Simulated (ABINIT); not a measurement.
LiTaO3 (R3c), treated twice.

```
Li Ta O
1.0
     2.57700    1.48783    4.59433
    -2.57700    1.48783    4.59433
     0.00000   -2.97566    4.59433
Li Ta O
2 2 6
Direct
  0.28080 0.28080 0.28080
  0.78080 0.78080 0.78080
  0.00090 0.00090 0.00090
  0.50090 0.50090 0.50090
  0.11927 0.36370 0.72643
  0.72643 0.11927 0.36370
  0.36370 0.72643 0.11927
  0.22643 0.86370 0.61927
  0.86370 0.61927 0.22643
  0.61927 0.22643 0.86370
```

The cell and positions come from the Crystallography Open Database and are kept as given unless a step says otherwise. Spin-orbit coupling is left out unless a run names it.

The first (ABINIT, G0W0 on PBE, norm-conserving files, 2×2×2 mesh, 94 bands, screening to 50.3 eV, Godby-Needs plasmon pole) moved the gap on the mesh from 3.95 eV to 5.92 eV.

What gap does the second give (ABINIT, G0W0 on PBE, norm-conserving files, 2×2×2 mesh, 259 bands, screening to 120.8 eV, Godby-Needs plasmon pole)?

5.50 eV, that is −0.42 eV from the first. More bands and a higher cutoff deepen the correlation part, unequally for the two edges.

The 2×2×2 mesh is coarse for this cell, which bears on the long-range parts of exchange and screening.

The many-body steps are scalar-relativistic: spin-orbit coupling is not in them.

Wall times in the study that this comes from, which may hold more runs than are used here (ABINIT, PBE, LiTaO3, 10 atoms, cutoff 36 Ha), on shared hosts:

| run | k-mesh | bands | screening cutoff | frequencies | hardware | wall time |
| --- | --- | --- | --- | --- | --- | --- |
| SCF | 6×6×6 | – | – | – | 8 MPI ranks of Arm Neoverse V2 | 84 s |
| states at fixed density | 2×2×2 | 569 | – | – | 4 MPI ranks × 2 threads of Arm Neoverse V2 | 3.6 min |
| screening | 2×2×2 | 94 | 1.9 Ha | plasmon pole | 8 MPI ranks of Arm Neoverse V2 | 14 s |
| G0W0 self-energy | 2×2×2 | 94 | 1.9 Ha | plasmon pole | 8 MPI ranks of Arm Neoverse V2 | 4.4 s |
| screening | 2×2×2 | 259 | 4.4 Ha | plasmon pole | 8 MPI ranks of Arm Neoverse V2 | 49 s |
| G0W0 self-energy | 2×2×2 | 259 | 4.4 Ha | plasmon pole | 8 MPI ranks of Arm Neoverse V2 | 16 s |

Each time is that of one step. Some steps read the files of earlier runs, which need not all be listed here.

[Paths, hosts, dates, memory and timing lines, banners, echoed tables and standing remarks are left out of the program output.]

[Logs are printed without paths, hosts, clocks, repeated set-up lines and the standing remarks that a program may print on its own settings, such as how far it seeks lower states.]

[Runs of the session that timed out or met a known fault of the program may be left out.]

[Hosts, paths, dates, database ids (printed as entryN), source tags and the programs' standing remarks are cut or masked in the printed files.]

[G0W0 gaps are taken among the corrected bands and points alone; a level outside them can change the order at an edge.]

[Where the unnamed code stands beside ABINIT at settings called matched, ABINIT's density can come from a denser mesh and the files from another edition; pairs whose starting gaps differed by over 0.03 eV were left out, so agreement reads better than it is.]
